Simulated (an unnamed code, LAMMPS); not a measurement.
**Molecular dynamics of glassy 48SiO2-26Al2O3-13ZnO-13CaO (mol %) (150 atoms)**

Aim: follow glassy 48SiO2-26Al2O3-13ZnO-13CaO (mol %) (150 atoms) for a short time with forces from DFT, then look at structure and electrons in the last frame.

Calculated with the unnamed code; Kohn-Sham DFT, PBE, PAW (set soft_2), plane waves.

## Step 1: Set-up

The cell holds 150 atoms: 22 Si, 24 Al, 6 Zn, 6 Ca and 92 O. Cell: a = 12.309 Å, b = 12.309 Å, c = 12.309 Å, α = 90.0°, β = 90.0°, γ = 90.0°. 150 atoms (22 Si, 24 Al, 6 Zn, 6 Ca, 92 O) placed at random at 2.84 g/cm³, melted at 4000 K for 10 ps at fixed volume with the Morse and Coulomb pair potential with partial charges (Pedone, Malavasi, Menziani, Cormack and Segre, J. Phys. Chem. B 110, 11780 (2006)). Quenched from 4000 K to 300 K at 20 K/ps and fixed volume, held 10 ps at zero pressure.

Before any run, some limits are plain. The quench rate of 20 K/ps far exceeds what a furnace or splat quench reaches, so expect more defects and frozen-in strain than in a real sample. The starting topology of bonds comes from the classical model. The Brillouin zone is sampled at Γ only, in a cell whose shortest periodic width is 12 Å.

## Step 2: The classical run that made the cell

A classical potential makes the cell.

This step: classical MD, Morse and Coulomb pair potential with partial charges (Pedone, Malavasi, Menziani, Cormack and Segre, J. Phys. Chem. B 110, 11780 (2006)) (LAMMPS 22 Jul 2025 - Update 4).

The input, in.lmp:

```
# melt-quench of Si22Al24Zn6Ca6O92
units metal
atom_style charge
boundary p p p
region box block 0 12.5413 0 12.5413 0 12.5413
create_box 5 box
mass 1 28.0850   # Si
mass 2 26.9815   # Al
mass 3 65.3800   # Zn
mass 4 40.0780   # Ca
mass 5 15.9990   # O
create_atoms 1 random 22 780751 NULL overlap 1.5 maxtry 2000
create_atoms 2 random 24 780758 NULL overlap 1.5 maxtry 2000
create_atoms 3 random 6 780765 NULL overlap 1.5 maxtry 2000
create_atoms 4 random 6 780772 NULL overlap 1.5 maxtry 2000
create_atoms 5 random 92 780779 NULL overlap 1.5 maxtry 2000
pair_style hybrid/overlay pedone 5.5 coul/long 8.0
pair_coeff * * coul/long
pair_coeff 1 5 pedone 0.340554 2.006700 2.100000 1   # Si-O
pair_coeff 2 5 pedone 0.361581 1.900442 2.164818 0.9   # Al-O
pair_coeff 3 5 pedone 0.001221 3.150679 2.851850 1   # Zn-O
pair_coeff 4 5 pedone 0.030211 2.241334 2.923245 5   # Ca-O
pair_coeff 5 5 pedone 0.042395 1.379316 3.618701 22   # O-O
set type 1 charge 2.4
set type 2 charge 1.8
set type 3 charge 1.2
set type 4 charge 1.2
set type 5 charge -1.2
kspace_style pppm 1.0e-4
neigh_modify delay 0 every 1 check yes
thermo_style custom step time temp pe press density
thermo_modify norm yes
timestep 0.002
thermo 100
# [... 15 lines left out ...]
fix md all nvt temp 4000 300 0.2
run 92500 post no
unfix md
thermo 1666
fix md all npt temp 300 300 0.2 iso 0 0 2
run 5000 post no
unfix md
write_dump all custom glass.dump id type xs ys zs modify sort id
```

Started as:

```
$ lmp -in in.lmp -log none -nocite
```

Numbers of over 12 decimals in the logs are rounded to 6 here.

The program printed:

```text
LAMMPS (22 Jul 2025 - Update 4)
Created orthogonal box = (0 0 0) to (12.5413 12.5413 12.5413)
Created 22 atoms
Created 24 atoms
Created 6 atoms
Created 6 atoms
Created 92 atoms
PPPM initialization ...
  G vector (1/distance) = 0.38991356
  grid = 15 15 15
  estimated relative force accuracy = 3.8673982e-05
   Step          Time           Temp          PotEng         Press         Density
         0   0              0             -1.6393257      662867.27      2.8370165
       100   0.2            0             -14.316528     -21082.52       2.8370165
       117   0.234          0             -14.350319     -37470.89       2.8370165
[... 19 lines left out ...]
[... 2 lines left out ...]
   Step          Time           Temp          PotEng         Press         Density
[... 12 lines left out ...]
   Step          Time           Temp          PotEng         Press         Density
[... 1 line left out ...]
     99960   199.92         275.94855     -14.439302     -2591.8084      3.0305445
    101626   203.252        308.5707      -14.440641     -4476.3326      3.0305907
    103292   206.584        322.11003     -14.443796      6040.7841      3.0243794
    103500   207            297.24467     -14.443552     -1216.536       3.0009809
```

## Step 3: Single point at the start

The forces at the start show how far the geometry lies from a minimum of this functional.

The input, input.yaml:

```yaml
crystal:
  lattice:
    - [12.3086, 0.0, 0.0]
    - [0.0, 12.3086, 0.0]
    - [0.0, 0.0, 12.3086]
  atoms:
    - { symbol: Si, position: [0.13777, 0.92918, 0.91975] }
    - { symbol: Si, position: [0.46556, 0.93378, 0.35526] }
    - { symbol: Si, position: [0.67413, 0.30246, 0.45328] }
    - { symbol: Si, position: [0.90369, 0.64699, 0.48653] }
    - { symbol: Si, position: [0.69407, 0.18024, 0.22328] }
    - { symbol: Si, position: [0.7485, 0.45412, 0.94642] }
    - { symbol: Si, position: [0.72714, 0.55069, 0.37132] }
    - { symbol: Si, position: [0.31146, 0.19133, 0.00088] }
    - { symbol: Si, position: [0.14029, 0.90069, 0.4828] }
    - { symbol: Si, position: [0.51331, 0.05794, 0.83288] }
    - { symbol: Si, position: [0.247, 0.73852, 0.02539] }
    - { symbol: Si, position: [0.62922, 0.956, 0.55212] }
    - { symbol: Si, position: [0.10218, 0.83094, 0.23214] }
    - { symbol: Si, position: [0.35126, 0.1615, 0.31668] }
    - { symbol: Si, position: [0.20371, 0.41194, 0.09541] }
    - { symbol: Si, position: [0.94404, 0.20123, 0.83311] }
    - { symbol: Si, position: [0.94515, 0.20418, 0.23352] }
    - { symbol: Si, position: [0.08086, 0.37795, 0.54076] }
    - { symbol: Si, position: [0.82445, 0.88752, 0.39683] }
    - { symbol: Si, position: [0.07067, 0.40891, 0.78597] }
    - { symbol: Si, position: [0.6704, 0.88682, 0.93252] }
    - { symbol: Si, position: [0.50139, 0.61541, 0.46001] }
    - { symbol: Al, position: [0.48748, 0.38992, 0.58153] }
    - { symbol: Al, position: [0.58561, 0.94494, 0.15728] }
    - { symbol: Al, position: [0.29277, 0.66426, 0.7686] }
    - { symbol: Al, position: [0.90869, 0.84589, 0.84648] }
    - { symbol: Al, position: [0.00067, 0.00291, 0.66898] }
    - { symbol: Al, position: [0.15863, 0.62335, 0.56349] }
    - { symbol: Al, position: [0.19215, 0.1285, 0.77979] }
    - { symbol: Al, position: [0.15914, 0.07679, 0.1621] }
    - { symbol: Al, position: [0.35743, 0.96852, 0.01929] }
    - { symbol: Al, position: [0.9558, 0.42194, 0.10515] }
    [... 112 atom lines left out ...]
    - { symbol: O, position: [0.858, 0.77159, 0.45973] }
    - { symbol: O, position: [0.25487, 0.65717, 0.47032] }
    - { symbol: O, position: [0.16933, 0.47178, 0.55172] }
    - { symbol: O, position: [0.36878, 0.72918, 0.0545] }
    - { symbol: O, position: [0.37064, 0.84479, 0.34626] }
    - { symbol: O, position: [0.99646, 0.40664, 0.45214] }
kpoints:
  mp_grid: { grid: [1, 1, 1] }
hamiltonian:
  xc: pbe
scf:
  occupations: { method: fermi_dirac, width: 0.078 }
output:
  forces: true
```

Started as:

```
$ dft run input.yaml --threads 4 --pin off --max-ram 8192MiB --backend cpu --events-out ev --progress --plain --runs-dir out
```

The program printed:

```text
Engine: dft, aarch64-unknown-linux-gnu
Pseudopotentials: kind: paw
Pseudopotential: Si, paw, valence charge 4, recommended cutoff 420 eV (normal), Si.paw
Pseudopotential: Al, paw, valence charge 3, recommended cutoff 420 eV (normal), Al.paw
Pseudopotential: Zn, paw, valence charge 12, recommended cutoff 420 eV (normal), Zn.paw
Pseudopotential: Ca, paw, valence charge 10, recommended cutoff 420 eV (normal), Ca.paw
Pseudopotential: O, paw, valence charge 6, recommended cutoff 420 eV (normal), O.paw
[... 5 lines on functional and potentials left out ...]
Crystal: 150 atoms, lattice volume = 1864.773 Å³
Basis set: ecut = 420 eV, 36377 PW (Γ), exchange–correlation on 180×180×180 points (8 copies of the dense FFT grid, shifted against one another)
Bands: 572, of which v1, the nominal top of the filled ones, is band 422 counted from 1 (421 counted from 0)
Symmetry: 1 space group operations
Space group: P1 (ITA 1), of the structure as read, at distance tolerance 1.2e-4 Å
k-points: 1
[... 11 lines on functional and potentials left out ...]
Initial density: superposition of atomic densities (neutral atoms: chi_scale 0, normalization atom), corrected by the library's trained network
Initial wavefunctions: pseudopotential atomic-orbital guess
Functional: x = pbe(κ = 0.804, μ = 0.219515), c = pbe(β = 0.066725)
SCF iter   1: F=—  HF=-110071.289518 eV  |F-HF|=—  |Δ(HF+E_count)|=         —  Δρ=2.25e-3  dr2=1.39e-1  ethr=1.77e-3  ⟨swp⟩=7.0  Hψ=2790  notcnv=0  defer=113
preconditioner: auto → Resta (q_TF=auto, 2.391 Å⁻¹)  ε∞=3.6  [insulator: Δε(μ)=2.722 eV  Ē_g=15.454 eV  σ=0.078 eV  W_gap=1.00  n_scr=436 (ndim 8)  ℏωp=24.8 eV  f_vac=0.087  D(μ)=0.00/eV (n_scr^D=0)  ε∞_Penn≈3.6]
SCF iter   2: F=—  HF=-110071.293250 eV  |F-HF|=—  |Δ(HF+E_count)|=   3.73e-3  Δρ=1.22e-3  dr2=3.46e-2  ethr=1.65e-5  ⟨swp⟩=2.0  Hψ=943  notcnv=0  defer=119
SCF iter   3: F=—  HF=-110071.295526 eV  |F-HF|=—  |Δ(HF+E_count)|=   2.28e-3  Δρ=5.49e-4  dr2=9.58e-3  ethr=4.10e-6  ⟨swp⟩=2.0  Hψ=736  notcnv=0  defer=36
automatic band count: iteration 3 solves 489 bands in place of 572: the levels show a gap, and the empty bands left out lie too high to hold charge; the band table lists the bands solved (type scf.n_extra_bands for more)
SCF iter   4: F=—  HF=-110071.295179 eV  |F-HF|=—  |Δ(HF+E_count)|=   3.47e-4  Δρ=1.97e-4  dr2=9.57e-4  ethr=1.14e-6  ⟨swp⟩=2.0  Hψ=724  notcnv=0  defer=36
SCF iter   5: F=—  HF=-110071.295159 eV  |F-HF|=—  |Δ(HF+E_count)|=   2.00e-5  Δρ=1.15e-4  dr2=2.50e-4  ethr=1.13e-7  ⟨swp⟩=2.0  Hψ=738  notcnv=0  defer=36
SCF iter   6: F=—  HF=-110071.295168 eV  |F-HF|=—  |Δ(HF+E_count)|=   9.46e-6  Δρ=5.65e-5  dr2=4.72e-5  ethr=2.96e-8  ⟨swp⟩=2.0  Hψ=846  notcnv=0  defer=36
SCF iter   7: F=—  HF=-110071.299437 eV  |F-HF|=—  |Δ(HF+E_count)|=   4.27e-3  Δρ=1.80e-5  dr2=5.63e-6  ethr=5.59e-9  ⟨swp⟩=3.0  Hψ=899  notcnv=0  defer=38
SCF iter   8: F=—  HF=-110071.299440 eV  |F-HF|=—  |Δ(HF+E_count)|=   2.80e-6  Δρ=9.56e-6  dr2=1.65e-6  ethr=6.67e-10  ⟨swp⟩=2.0  Hψ=846  notcnv=0  defer=38
SCF iter   9: F=—  HF=-110071.299441 eV  |F-HF|=—  |Δ(HF+E_count)|=   8.77e-7  Δρ=2.81e-6  dr2=1.48e-7  ethr=1.95e-10  ⟨swp⟩=2.0  Hψ=762  notcnv=0  defer=38
SCF iter  10: F=-110071.299441 eV  HF=-110071.299441 eV  |F-HF|=1.10e-8  |Δ(HF+E_count)|=   1.00e-7  Δρ=1.75e-6  dr2=4.74e-8  ethr=1.18e-11  ⟨swp⟩=4.0  Hψ=1638  notcnv=0
SCF 1 converged in 10 iterations: F = -110071.299441 eV  dr2 = 4.74e-8
  greatest PAW one-centre occupation: 0.995 electrons in one spin orbital (limit 2), on the Ca atom at site 56 (counted from 0), in its partial waves of l = 0
SCF converged after 10 iterations
Free energy (F): -110071.299441 eV
Harris-Foulkes:  -110071.299441 eV  (|F-HF|=1.10e-8)
Internal energy: -110071.299441 eV  (E = F + TS)
E sigma→0 (E₀):  -110071.299441 eV
Entropy (-TS):   -0.000000 eV (-0.000 meV/atom)
Fermi energy:    6.587565 eV
--- Per-component energies (eV) ---
  E_band       = -2884.697292
  E_kinetic    = 20528.771807
  E_local      = -60317.120962  (includes V_loc(G=0)·N_el)
  E_nonlocal   = 9321.413248
  E_hartree    = 22897.647536
  E_xc         = -10700.425061
  E_vxc        = -11852.269290  (∫ρ·V_xc dr)
  E_paw        = -53288.462740  (= ΣΔE_a)
  E_vpaw       = -6361.015890  (= ΣTr[D̂ρ^β])
  E_aug_tail   = 0.232459  (compensation charges beyond the density's cutoff)
  E_ewald      = -38513.355728
  E_smearing   = -0.000000  (= −TS)
  E_closure    = -0.000000  (closes the sum)
  Σ components = -110071.299441   (vs F -110071.299441, Δ=0.00e0)
--- Forces (eV/Å), atoms counted from 1 ---
  atom   1  Si    -0.85317513    -4.21685365     0.99554084
  atom   2  Si     0.91909094    -0.54523349     1.06223866
  atom   3  Si     1.55222752     0.97353688    -2.71603715
  atom   4  Si    -1.56790251     2.24575753     0.89984967
  atom   5  Si    -0.63911442    -1.12240214     2.30451159
  atom   6  Si     2.78423095    -0.78019285     2.48440100
  atom   7  Si    -6.30349724    -2.07591209    -0.17317569
  atom   8  Si    -0.63206304     1.24304549     0.88779989
  atom   9  Si    -1.34299194     2.27390776     1.18568256
  atom  10  Si    -1.43379347    -2.13697923     0.00830311
  atom  11  Si    -1.03127516     0.87752634    -0.31355196
  atom  12  Si     0.32340627     1.35623268    -0.16438401
  atom  13  Si     1.89694504    -1.41199166    -0.02132778
  atom  14  Si     1.92039396    -0.15356514    -1.36464817
[...]
atom 149  O     -0.40261522    -1.05093326    -1.13860846
  atom 150  O     -2.11885036     0.93385195    -3.12838620
  max |Σ_I F_I| component: 1.20e-4 eV/Å
```

Elapsed: 26 s, on 4 threads of Arm Neoverse V2, shared host; peak memory 3 GiB; 1.7 min of CPU time.

Read from the output:

| Item | Value |
| --- | --- |
| free energy | -110071.2994 eV |
| free energy per atom | -733.8087 eV/atom |
| SCF cycles | 10 |
| r.m.s. force component | 1.362 eV/Å |
| longest force | 6.735 eV/Å |
| Fermi energy | 6.588 eV |

The r.m.s. force component of 1.4 eV/Å sets the starting point.

Length of the force by element:

| element | coordination | atoms | mean length of the force (eV/Å) | spread | least | most |
| --- | --- | --- | --- | --- | --- | --- |
| Al | all | 24 | 1.71 | 0.750 | 0.504 | 3.21 |
| Ca | all | 6 | 0.972 | 0.181 | 0.647 | 1.17 |
| O | all | 92 | 2.02 | 1.21 | 0.223 | 6.74 |
| Si | all | 22 | 2.94 | 1.30 | 1.35 | 6.64 |
| Zn | all | 6 | 1.03 | 0.43 | 0.211 | 1.66 |

(Continued in part 2 of 3.)

[Logs are printed without paths, hosts, clocks, repeated set-up lines and the standing remarks that a program may print on its own settings, such as how far it seeks lower states.]

[Hosts, paths, dates, database ids (printed as entryN), source tags and the programs' standing remarks are cut or masked in the printed files.]
